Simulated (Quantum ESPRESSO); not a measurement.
# Angle-resolved view of monolayer Al2ZnS4, part 9 of 9

Aim: the bands that angle-resolved photoemission would see on monolayer Al2ZnS4, and the vacuum level.

Quantum ESPRESSO 7.5; DFT, PBEsol, plane waves, ultrasoft GBRV pseudopotentials, scalar-relativistic.

So far. Step 2 (The crystal that the slab is cut from): At this level the gap is 0.39 eV on the k-mesh of the self-consistent run, which can miss the band edges. Step 6 (Projected DOS and spectra): The DOS rests on a finite mesh, so a small value at the Fermi level is uncertain. At the Fermi level the DOS is 0.89 states/eV a cell, and on the broadened curves S 3p holds 40 % of the total there.

## (11) Maps in the surface zone

The bands are solved at chosen points on the fixed potential, and their plane-wave coefficients give each state's share by layer.

The input, bands.in:

```
&control
  calculation = 'bands'
  prefix = 'pes'
  outdir = './tmp'
  pseudo_dir = './pp'
  verbosity = 'high'
  tefield = .true.
  dipfield = .true.
/
&system
  ibrav = 0
  nat = 7
  ntyp = 3
  ecutwfc = 40.0
  ecutrho = 200.0
  occupations = 'smearing'
  nbnd = 34
  smearing = 'fd'
  degauss = 0.00147
  edir = 3
  emaxpos = 0.98
  eopreg = 0.04
  eamp = 0.0
/
&electrons
  conv_thr = 4.2e-08
  mixing_beta = 0.3
  electron_maxstep = 120
  mixing_mode = 'local-TF'
  diago_full_acc = .true.
/
ATOMIC_SPECIES
S 32.0600 s_pbesol_v1.4.uspp.F.UPF
Al 26.9815 al_pbesol_v1.uspp.F.UPF
Zn 65.3800 zn_pbesol_v1.uspp.F.UPF
CELL_PARAMETERS angstrom
 3.696130290 0.000000000 0.000000000
 -1.848065140 3.200941230 0.000000000
 0.000000000 0.000000000 23.983768080
ATOMIC_POSITIONS crystal
S 0.000000020 0.000000190 0.684705740
Al 0.333333350 0.666666870 0.646956600
S 0.333333340 0.666666760 0.555295120
Al 0.666666690 0.333333550 0.496991750
S 0.000000030 0.000000210 0.452057970
Zn -0.000000020 -0.000000440 0.343793190
S 0.666666590 0.333332860 0.318992160
K_POINTS crystal
171
 0.28409070 -0.26204070 0.00000000 1
 0.34374980 -0.29187020 0.00000000 1
 0.40340890 -0.32169980 0.00000000 1
 0.46306810 -0.35152930 0.00000000 1
 -0.47727280 -0.38135890 0.00000000 1
 -0.41761370 -0.41118850 0.00000000 1
 ! [... 163 more points ...]
 -0.05965910 0.02982960 0.00000000 1
 0.00000000 0.00000000 0.00000000 1
```

On the command line:

```console
> OMP_NUM_THREADS=1 mpirun -n 4 pw.x -nk 4 -in bands.in > bands.out
```

The program printed:

```text
[banner, memory and clock lines left out]
Program PWSCF v.7.5 starts

          URL

     Presently no symmetry can be used with electric field

     Atomic positions and unit cell read from directory:
     ./tmp/pes.save/

     G-vector sticks info

     bravais-lattice index     =            0
     lattice parameter (alat)  =       6.9847  a.u.
     unit-cell volume          =    1914.8687 (a.u.)^3
     number of atoms/cell      =            7
     number of atomic types    =            3
     number of electrons       =        50.00
     number of Kohn-Sham states=           34
     kinetic-energy cutoff     =      40.0000  Ry
     charge density cutoff     =     200.0000  Ry
     Exchange-correlation= SLA  PW   PSX  PSC
                           (   1   4  10   8   0   0   0)

     celldm(1)=   6.984674  celldm(2)=   0.000000  celldm(3)=   0.000000
     celldm(4)=   0.000000  celldm(5)=   0.000000  celldm(6)=   0.000000

     crystal axes: (cart. coord. in units of alat)
               a(1) = (   1.000000   0.000000   0.000000 )
               a(2) = (  -0.500000   0.866025   0.000000 )
               a(3) = (   0.000000   0.000000   6.488886 )

     reciprocal axes: (cart. coord. in units 2 pi/alat)
               b(1) = (  1.000000  0.577351 -0.000000 )
               b(2) = (  0.000000  1.154701  0.000000 )
               b(3) = (  0.000000 -0.000000  0.154110 )

     PseudoPot. # 1 for S  read from file:
     ./pp/s_pbesol_v1.4.uspp.F.UPF
     Pseudo is Ultrasoft + core correction, Zval =  6.0
     Generated by new atomic code, or converted to UPF format
     Using radial grid of  907 points,  6 beta functions with:
                l(1) =   0
                l(2) =   0
                l(3) =   1
                l(4) =   1
                l(5) =   2
                l(6) =   2
     Q(r) pseudized with  8 coefficients,  rinner =    1.300   1.300   1.300
                                                       1.300   1.300

     PseudoPot. # 2 for Al read from file:
     ./pp/al_pbesol_v1.uspp.F.UPF
     Pseudo is Ultrasoft + core correction, Zval =  3.0
     Generated by new atomic code, or converted to UPF format
     Using radial grid of  893 points,  3 beta functions with:
                l(1) =   0
                l(2) =   1
                l(3) =   2
     Q(r) pseudized with  8 coefficients,  rinner =    0.900   0.900   0.900
                                                       0.900   0.900

     PseudoPot. # 3 for Zn read from file:
     ./pp/zn_pbesol_v1.uspp.F.UPF
     Pseudo is Ultrasoft, Zval = 20.0
     Generated by new atomic code, or converted to UPF format
     Using radial grid of  943 points,  6 beta functions with:
                l(1) =   0
                l(2) =   0
                l(3) =   1
                l(4) =   1
                l(5) =   2
                l(6) =   2
     Q(r) pseudized with  8 coefficients,  rinner =    1.100   1.100   1.100
                                                       1.100   1.100

     atomic species   valence    mass     pseudopotential
     S                 6.00    32.06000     S ( 1.00)
     Al                3.00    26.98150     Al( 1.00)
     Zn               20.00    65.38000     Zn( 1.00)

     No symmetry found

                                    s                        frac. trans.

      isym =  1     identity

 cryst.   s( 1) = (     1          0          0      )
                  (     0          1          0      )
                  (     0          0          1      )

 cart.    s( 1) = (  1.0000000  0.0000000  0.0000000 )
                  (  0.0000000  1.0000000  0.0000000 )
                  (  0.0000000  0.0000000  1.0000000 )

   Cartesian axes

     site n.     atom                  positions (alat units)
         1        S      tau(   1) = (  -0.0000001   0.0000002   4.4429775  )
         2        Al     tau(   2) = (  -0.0000001   0.5773502   4.1980276  )
         3        S      tau(   3) = (  -0.0000000   0.5773501   3.6032467  )
         4        Al     tau(   4) = (   0.4999999   0.2886752   3.2249228  )
         5        S      tau(   5) = (  -0.0000001   0.0000002   2.9333526  )
         6        Zn     tau(   6) = (   0.0000002  -0.0000004   2.2308348  )
         7        S      tau(   7) = (   0.5000002   0.2886746   2.0699038  )

   Crystallographic axes

     site n.     atom                  positions (cryst. coord.)
         1        S      tau(   1) = (  0.0000000  0.0000002  0.6847057  )
         2        Al     tau(   2) = (  0.3333334  0.6666669  0.6469566  )
         3        S      tau(   3) = (  0.3333333  0.6666668  0.5552951  )
         4        Al     tau(   4) = (  0.6666667  0.3333335  0.4969918  )
         5        S      tau(   5) = (  0.0000000  0.0000002  0.4520580  )
         6        Zn     tau(   6) = ( -0.0000000 -0.0000004  0.3437932  )
         7        S      tau(   7) = (  0.6666666  0.3333329  0.3189922  )

     number of k points=   171  Fermi-Dirac smearing, width (Ry)=  0.0015
                       cart. coord. in units 2pi/alat
        k(    1) = (   0.2840907  -0.1385588   0.0000000), wk =   0.0116959
        k(    2) = (   0.3437498  -0.1385587   0.0000000), wk =   0.0116959
        k(    3) = (   0.4034089  -0.1385588   0.0000000), wk =   0.0116959
        k(    4) = (   0.4630681  -0.1385586   0.0000000), wk =   0.0116959
        k(    5) = (  -0.4772728  -0.7159092   0.0000000), wk =   0.0116959
        k(    6) = (  -0.4176137  -0.7159093   0.0000000), wk =   0.0116959
        k(    7) = (  -0.3579546  -0.7159092   0.0000000), wk =   0.0116959
        k(    8) = (  -0.2982955  -0.7159093   0.0000000), wk =   0.0116959
        k(    9) = (  -0.2386364   0.4387918   0.0000000), wk =   0.0116959
        k(   10) = (  -0.1789773   0.4387918   0.0000000), wk =   0.0116959
        k(   11) = (  -0.1193182   0.4387918   0.0000000), wk =   0.0116959
        k(   12) = (  -0.0596591   0.4387918   0.0000000), wk =   0.0116959
        k(   13) = (   0.0000000   0.4387918   0.0000000), wk =   0.0116959
        k(   14) = (   0.2840907  -0.0788996   0.0000000), wk =   0.0116959
        k(   15) = (   0.3437498  -0.0788997   0.0000000), wk =   0.0116959
        k(   16) = (   0.4034089  -0.0788996   0.0000000), wk =   0.0116959
[...]
cryst. coord.
[...]
k(  164) = (  -0.4176137   0.2088069   0.0000000), wk =   0.0116959
        k(  165) = (  -0.3579546   0.1789773   0.0000000), wk =   0.0116959
        k(  166) = (  -0.2982955   0.1491478   0.0000000), wk =   0.0116959
        k(  167) = (  -0.2386364   0.1193182   0.0000000), wk =   0.0116959
[...]
Computing kpt #:     6  of    43 on this pool

     Computing kpt #:     7  of    43 on this pool

     Computing kpt #:     8  of    43 on this pool

     Computing kpt #:     9  of    43 on this pool

     Computing kpt #:    10  of    43 on this pool

     Computing kpt #:    11  of    43 on this pool

     Computing kpt #:    12  of    43 on this pool

     Computing kpt #:    13  of    43 on this pool

     Computing kpt #:    14  of    43 on this pool

     Computing kpt #:    15  of    43 on this pool

     Computing kpt #:    16  of    43 on this pool

[...]
Computing kpt #:    36  of    43 on this pool

     Computing kpt #:    37  of    43 on this pool

     Computing kpt #:    38  of    43 on this pool

     Computing kpt #:    39  of    43 on this pool

     Computing kpt #:    40  of    43 on this pool

     Computing kpt #:    41  of    43 on this pool

     Computing kpt #:    42  of    43 on this pool

     Computing kpt #:    43  of    43 on this pool

     ethr =  8.40E-11,  avg # of iterations = 68.5

     End of band structure calculation

          k = 0.2841-0.1386 0.0000 (  8168 PWs)   bands (ev):

  -123.7680 -78.1163 -78.0820 -78.0820 -14.6571 -13.9672 -12.6791 -11.2082
    -6.9011  -5.8871  -5.6200  -5.4994  -5.3046  -5.1749  -5.0433  -4.8444
    -4.2937  -4.2423  -3.3174  -3.0367  -2.7346  -1.8040  -1.5655  -0.0719
     0.1051   1.4706   2.0839   3.1851   4.1846   4.5662   4.8324   5.0271
     5.4495   5.6752

          k = 0.3437-0.1386 0.0000 (  8182 PWs)   bands (ev):

  -123.7680 -78.1163 -78.0821 -78.0820 -14.4894 -13.7976 -12.6244 -11.0832
    -7.1372  -6.1954  -5.5788  -5.4630  -5.4488  -5.1829  -5.0387  -4.9074
    -4.5022  -4.3671  -3.5700  -3.1162  -2.8956  -1.9526  -1.8390  -0.2012
     0.0218   1.3601   1.9279   3.0326   4.2065   4.4737   4.9923   5.1919
     5.6062   5.9282

          k = 0.4034-0.1386 0.0000 (  8194 PWs)   bands (ev):

  -123.7680 -78.1163 -78.0821 -78.0820 -14.3233 -13.6283 -12.5830 -10.9650
    -7.3954  -6.4734  -5.5468  -5.5188  -5.4220  -5.1727  -5.0333  -4.9496
    -4.7226  -4.4478  -3.7944  -3.3367  -3.0235  -2.1672  -1.9152  -0.5023
     0.0841   1.3483   1.8919   2.8773   4.1487   4.4316   4.9702   5.4966
     5.7656   6.1533

          k = 0.4631-0.1386 0.0000 (  8205 PWs)   bands (ev):

  -123.7680 -78.1163 -78.0821 -78.0820 -14.1776 -13.4783 -12.5571 -10.8661
    -7.5975  -6.6939  -5.5967  -5.4611  -5.3947  -5.1518  -5.0488  -5.0011
    -4.8965  -4.5132  -3.9842  -3.5610  -3.1558  -2.3749  -1.9074  -0.8149
     0.1455   1.4124   1.9863   2.7862   4.0258   4.4816   4.9964   5.7027
     6.0381   6.2516

          k =-0.4773-0.7159 0.0000 (  8207 PWs)   bands (ev):

[...]
6.0903   6.3700

          k =-0.4176-0.7159 0.0000 (  8201 PWs)   bands (ev):

[...]
6.0703   6.3694

          k =-0.3580-0.7159 0.0000 (  8206 PWs)   bands (ev):

[...]
6.0666   6.3461

          k =-0.2983-0.7159 0.0000 (  8203 PWs)   bands (ev):

[...]
6.0862   6.3662

          k =-0.2386 0.4388 0.0000 (  8211 PWs)   bands (ev):

[...]
6.0686   6.2289

          k =-0.1790 0.4388 0.0000 (  8219 PWs)   bands (ev):

[...]
5.9327   6.1510

          k =-0.1193 0.4388 0.0000 (  8193 PWs)   bands (ev):

[...]
5.9067   6.1779

          k =-0.0597 0.4388 0.0000 (  8188 PWs)   bands (ev):

[...]
5.7311   6.2447

          k = 0.0000 0.4388 0.0000 (  8178 PWs)   bands (ev):

[...]
5.6037   6.2564

          k = 0.2841-0.0789 0.0000 (  8160 PWs)   bands (ev):

[...]
k = 0.3437-0.0789 0.0000 (  8182 PWs)   bands (ev):

[...]
k = 0.4034-0.0789 0.0000 (  8197 PWs)   bands (ev):

[...]
k = 0.4631-0.0789 0.0000 (  8208 PWs)   bands (ev):

[...]
k =-0.4773-0.6563 0.0000 (  8220 PWs)   bands (ev):

[...]
k =-0.4176-0.6563 0.0000 (  8202 PWs)   bands (ev):

[...]
k =-0.3580-0.6563 0.0000 (  8209 PWs)   bands (ev):

[...]
k =-0.2983-0.6563 0.0000 (  8209 PWs)   bands (ev):

[...]
k =-0.2386-0.6563 0.0000 (  8195 PWs)   bands (ev):

[...]
k =-0.1790-0.6563 0.0000 (  8209 PWs)   bands (ev):

[...]
k =-0.1193 0.4985 0.0000 (  8215 PWs)   bands (ev):

[...]
k =-0.0597 0.4985 0.0000 (  8190 PWs)   bands (ev):

[...]
k = 0.0000 0.4985 0.0000 (  8198 PWs)   bands (ev):

[...]
k = 0.2841-0.0192 0.0000 (  8166 PWs)   bands (ev):

[...]
k = 0.3437-0.0192 0.0000 (  8195 PWs)   bands (ev):

[...]
k = 0.4034-0.0192 0.0000 (  8215 PWs)   bands (ev):

[...]
k = 0.4631-0.0192 0.0000 (  8223 PWs)   bands (ev):

[...]
k =-0.4773-0.5966 0.0000 (  8205 PWs)   bands (ev):

[...]
k =-0.4176-0.5966 0.0000 (  8214 PWs)   bands (ev):

[...]
k =-0.3580-0.5966 0.0000 (  8188 PWs)   bands (ev):

[...]
k =-0.2983-0.5966 0.0000 (  8201 PWs)   bands (ev):

[...]
k =-0.2386-0.5966 0.0000 (  8201 PWs)   bands (ev):

[...]
k =-0.1790-0.5966 0.0000 (  8210 PWs)   bands (ev):

[...]
k =-0.1193-0.5966 0.0000 (  8208 PWs)   bands (ev):

[...]
k =-0.0597-0.5966 0.0000 (  8187 PWs)   bands (ev):

[...]
k = 0.0000 0.5581 0.0000 (  8200 PWs)   bands (ev):

[...]
k = 0.2841 0.0404 0.0000 (  8166 PWs)   bands (ev):

[...]
k = 0.3437 0.0404 0.0000 (  8203 PWs)   bands (ev):

[...]
k = 0.4034 0.0404 0.0000 (  8207 PWs)   bands (ev):

[...]
k = 0.4631 0.0404 0.0000 (  8221 PWs)   bands (ev):

[...]
k =-0.4773-0.5369 0.0000 (  8207 PWs)   bands (ev):

[...]
k =-0.4176-0.5369 0.0000 (  8212 PWs)   bands (ev):

[...]
k =-0.3580-0.5369 0.0000 (  8211 PWs)   bands (ev):

[...]
k =-0.2983-0.5369 0.0000 (  8211 PWs)   bands (ev):

[...]
6.0110   6.5567

          k =-0.2386-0.5369 0.0000 (  8209 PWs)   bands (ev):

[...]
6.0142   6.3188

          k =-0.1790-0.5369 0.0000 (  8208 PWs)   bands (ev):

[...]
6.0978   6.3571

          k =-0.1193-0.5369 0.0000 (  8202 PWs)   bands (ev):

[...]
6.0175   6.4943

          k =-0.0597-0.5369 0.0000 (  8188 PWs)   bands (ev):

[...]
5.9755   6.5007

          k = 0.0000-0.5369 0.0000 (  8198 PWs)   bands (ev):

[...]
5.9577   6.3966

          k = 0.2841 0.1001 0.0000 (  8173 PWs)   bands (ev):

[...]
-4.3115  -4.1840  -3.4411  -2.8565  -2.6655  -1.8635  -1.4169  -0.1027
     0.1196   1.6808   2.2711   3.2307   4.0973   4.3730   4.8057   5.0687
     5.3505   5.6492

          k = 0.3437 0.1001 0.0000 (  8178 PWs)   bands (ev):

  -123.7680 -78.1163 -78.0820 -78.0820 -14.5268 -13.8358 -12.6333 -11.1104
    -7.0463  -6.0748  -5.5865  -5.4689  -5.3955  -5.1857  -5.0415  -4.9309
    -4.5675  -4.3401  -3.6902  -3.0049  -2.7671  -2.0388  -1.7515  -0.2957
     0.0366   1.6409   2.1838   3.1337   4.1186   4.3856   5.1041   5.1827
     5.4964   5.8091

          k = 0.4034 0.1001 0.0000 (  8191 PWs)   bands (ev):

  -123.7680 -78.1163 -78.0821 -78.0820 -14.3507 -13.6573 -12.5842 -10.9837
    -7.2947  -6.3555  -5.5311  -5.5057  -5.4253  -5.1888  -5.0451  -4.9944
[... further rows ...]
[key lines of the parts left out:]
Dipole field          0.0027 Ry au,
```

It took 4 min on 4 MPI ranks of Arm Neoverse V2, shared host; 16 min of CPU time.

A(k, E = -0.30 eV), top over kx and ky. Zero: Fermi level; centre [0, 0, 0]; axes [1, 0, 0], [0, 1, 0].

Ten even steps from '0' (0.002 eV⁻¹) to '9' (0.751 eV⁻¹):
```
0000000000013100000000000
0000000000026200000000000
0000000000039300000000000
0000000000039300000000000
0000000000025200000000000
0111000000012100000001110
0244210000001000000124420
0149831000000000001389410
0013652100000000012563100
0001121100000000011211000
0000000000000000000000000
0000000000011100000000000
0000000000013100000000000
0000000000011100000000000
0000000000000000000000000
0001121100000000011211000
0013652100000000012563100
0149831000000000001389410
0244210000001000000124420
0111000000012100000001110
0000000000025200000000000
0000000000039300000000000
0000000000039300000000000
0000000000026200000000000
0000000000013100000000000
```
Columns: kx (Å⁻¹) from -1.22 to 1.22; rows upwards: ky (Å⁻¹) from -1.22 to 1.22.

A(k, E = -0.80 eV), top over kx and ky. Zero: Fermi level; centre [0, 0, 0]; axes [1, 0, 0], [0, 1, 0].

Values in eV⁻¹, 12 rows by 16 columns, each cell a mean:
```
0.039 0.039 0.026 0.019 0.017 0.016 0.029 0.073 0.073 0.029 0.016 0.017 0.019 0.026 0.039 0.039
0.029 0.025 0.017 0.017 0.019 0.018 0.029 0.081 0.081 0.029 0.018 0.019 0.017 0.017 0.025 0.029
0.045 0.052 0.039 0.025 0.018 0.017 0.029 0.066 0.066 0.029 0.017 0.018 0.025 0.039 0.052 0.045
0.047 0.074 0.090 0.069 0.042 0.027 0.029 0.039 0.039 0.029 0.027 0.042 0.069 0.090 0.074 0.047
0.020 0.031 0.053 0.068 0.056 0.035 0.026 0.029 0.029 0.026 0.035 0.056 0.068 0.053 0.031 0.020
0.018 0.018 0.018 0.027 0.032 0.027 0.032 0.049 0.049 0.032 0.027 0.032 0.027 0.018 0.018 0.018
0.018 0.018 0.018 0.027 0.032 0.027 0.032 0.049 0.049 0.032 0.027 0.032 0.027 0.018 0.018 0.018
0.020 0.031 0.053 0.068 0.056 0.035 0.026 0.029 0.029 0.026 0.035 0.056 0.068 0.053 0.031 0.020
0.047 0.074 0.090 0.069 0.042 0.027 0.029 0.039 0.039 0.029 0.027 0.042 0.069 0.090 0.074 0.047
0.045 0.052 0.039 0.025 0.018 0.017 0.029 0.066 0.066 0.029 0.017 0.018 0.025 0.039 0.052 0.045
0.029 0.025 0.017 0.017 0.019 0.018 0.029 0.081 0.081 0.029 0.018 0.019 0.017 0.017 0.025 0.029
0.039 0.039 0.026 0.019 0.017 0.016 0.029 0.073 0.073 0.029 0.016 0.017 0.019 0.026 0.039 0.039
```
Columns: kx (Å⁻¹) from -1.22 to 1.22; rows upwards: ky (Å⁻¹) from -1.22 to 1.22.

Levels are drawn here with a half width of 0.15 eV, so heights of A(k,E) don't compare between steps with other widths.

In the map at -0.30 eV the intensity peaks 1.01 Å⁻¹ from the map's centre (the map runs past the first zone), and 9 % of the points pass 30 % of that peak; the grid step of 0.10 Å⁻¹ is coarse against sharp contours.

## (12) Results

| Item | Value |
| --- | --- |
| work function | 3.26 eV (other face 6.61 eV) |

In words: The Fermi level of monolayer Al2ZnS4 lies 3.26 eV (other face 6.61 eV) below the vacuum. At 21.2 eV the valence spectrum has its highest listed peaks within 10.8 eV at 0.9 eV (S 3p), 6.0 eV (S 3p) and 7.7 eV (S 3p). At 1486.7 eV the valence spectrum has its highest listed peak within 13 eV at 6.1 eV (Zn 3d). The shell named is the one with most of the intensity, cross sections included, not always the one with most states there. In the main run, from 1486.7 eV towards hard X-rays the S 3s share grows by 37 points, as its cross section falls more slowly with photon energy than those of the shells it gains on. The structure comes from a computed Materials Project entry, not from a measurement. The in-plane lattice is the parent's, not this functional's own. Semilocal functionals put filled localised shells such as Zn 3d too near the top of the filled states. Small or evenly spaced maxima in the DOS and spectra can be ripples of the k-mesh.

[Logs are printed without paths, hosts, clocks, repeated set-up lines and the standing remarks that a program may print on its own settings, such as how far it seeks lower states.]

[Hosts, paths, dates, database ids (printed as entryN), source tags and the programs' standing remarks are cut or masked in the printed files.]

[Maps of the electrostatic potential energy from the unnamed code leave out the sawtooth potential of an applied field or a dipole correction, so their vacuum need not be flat; work functions include it.]
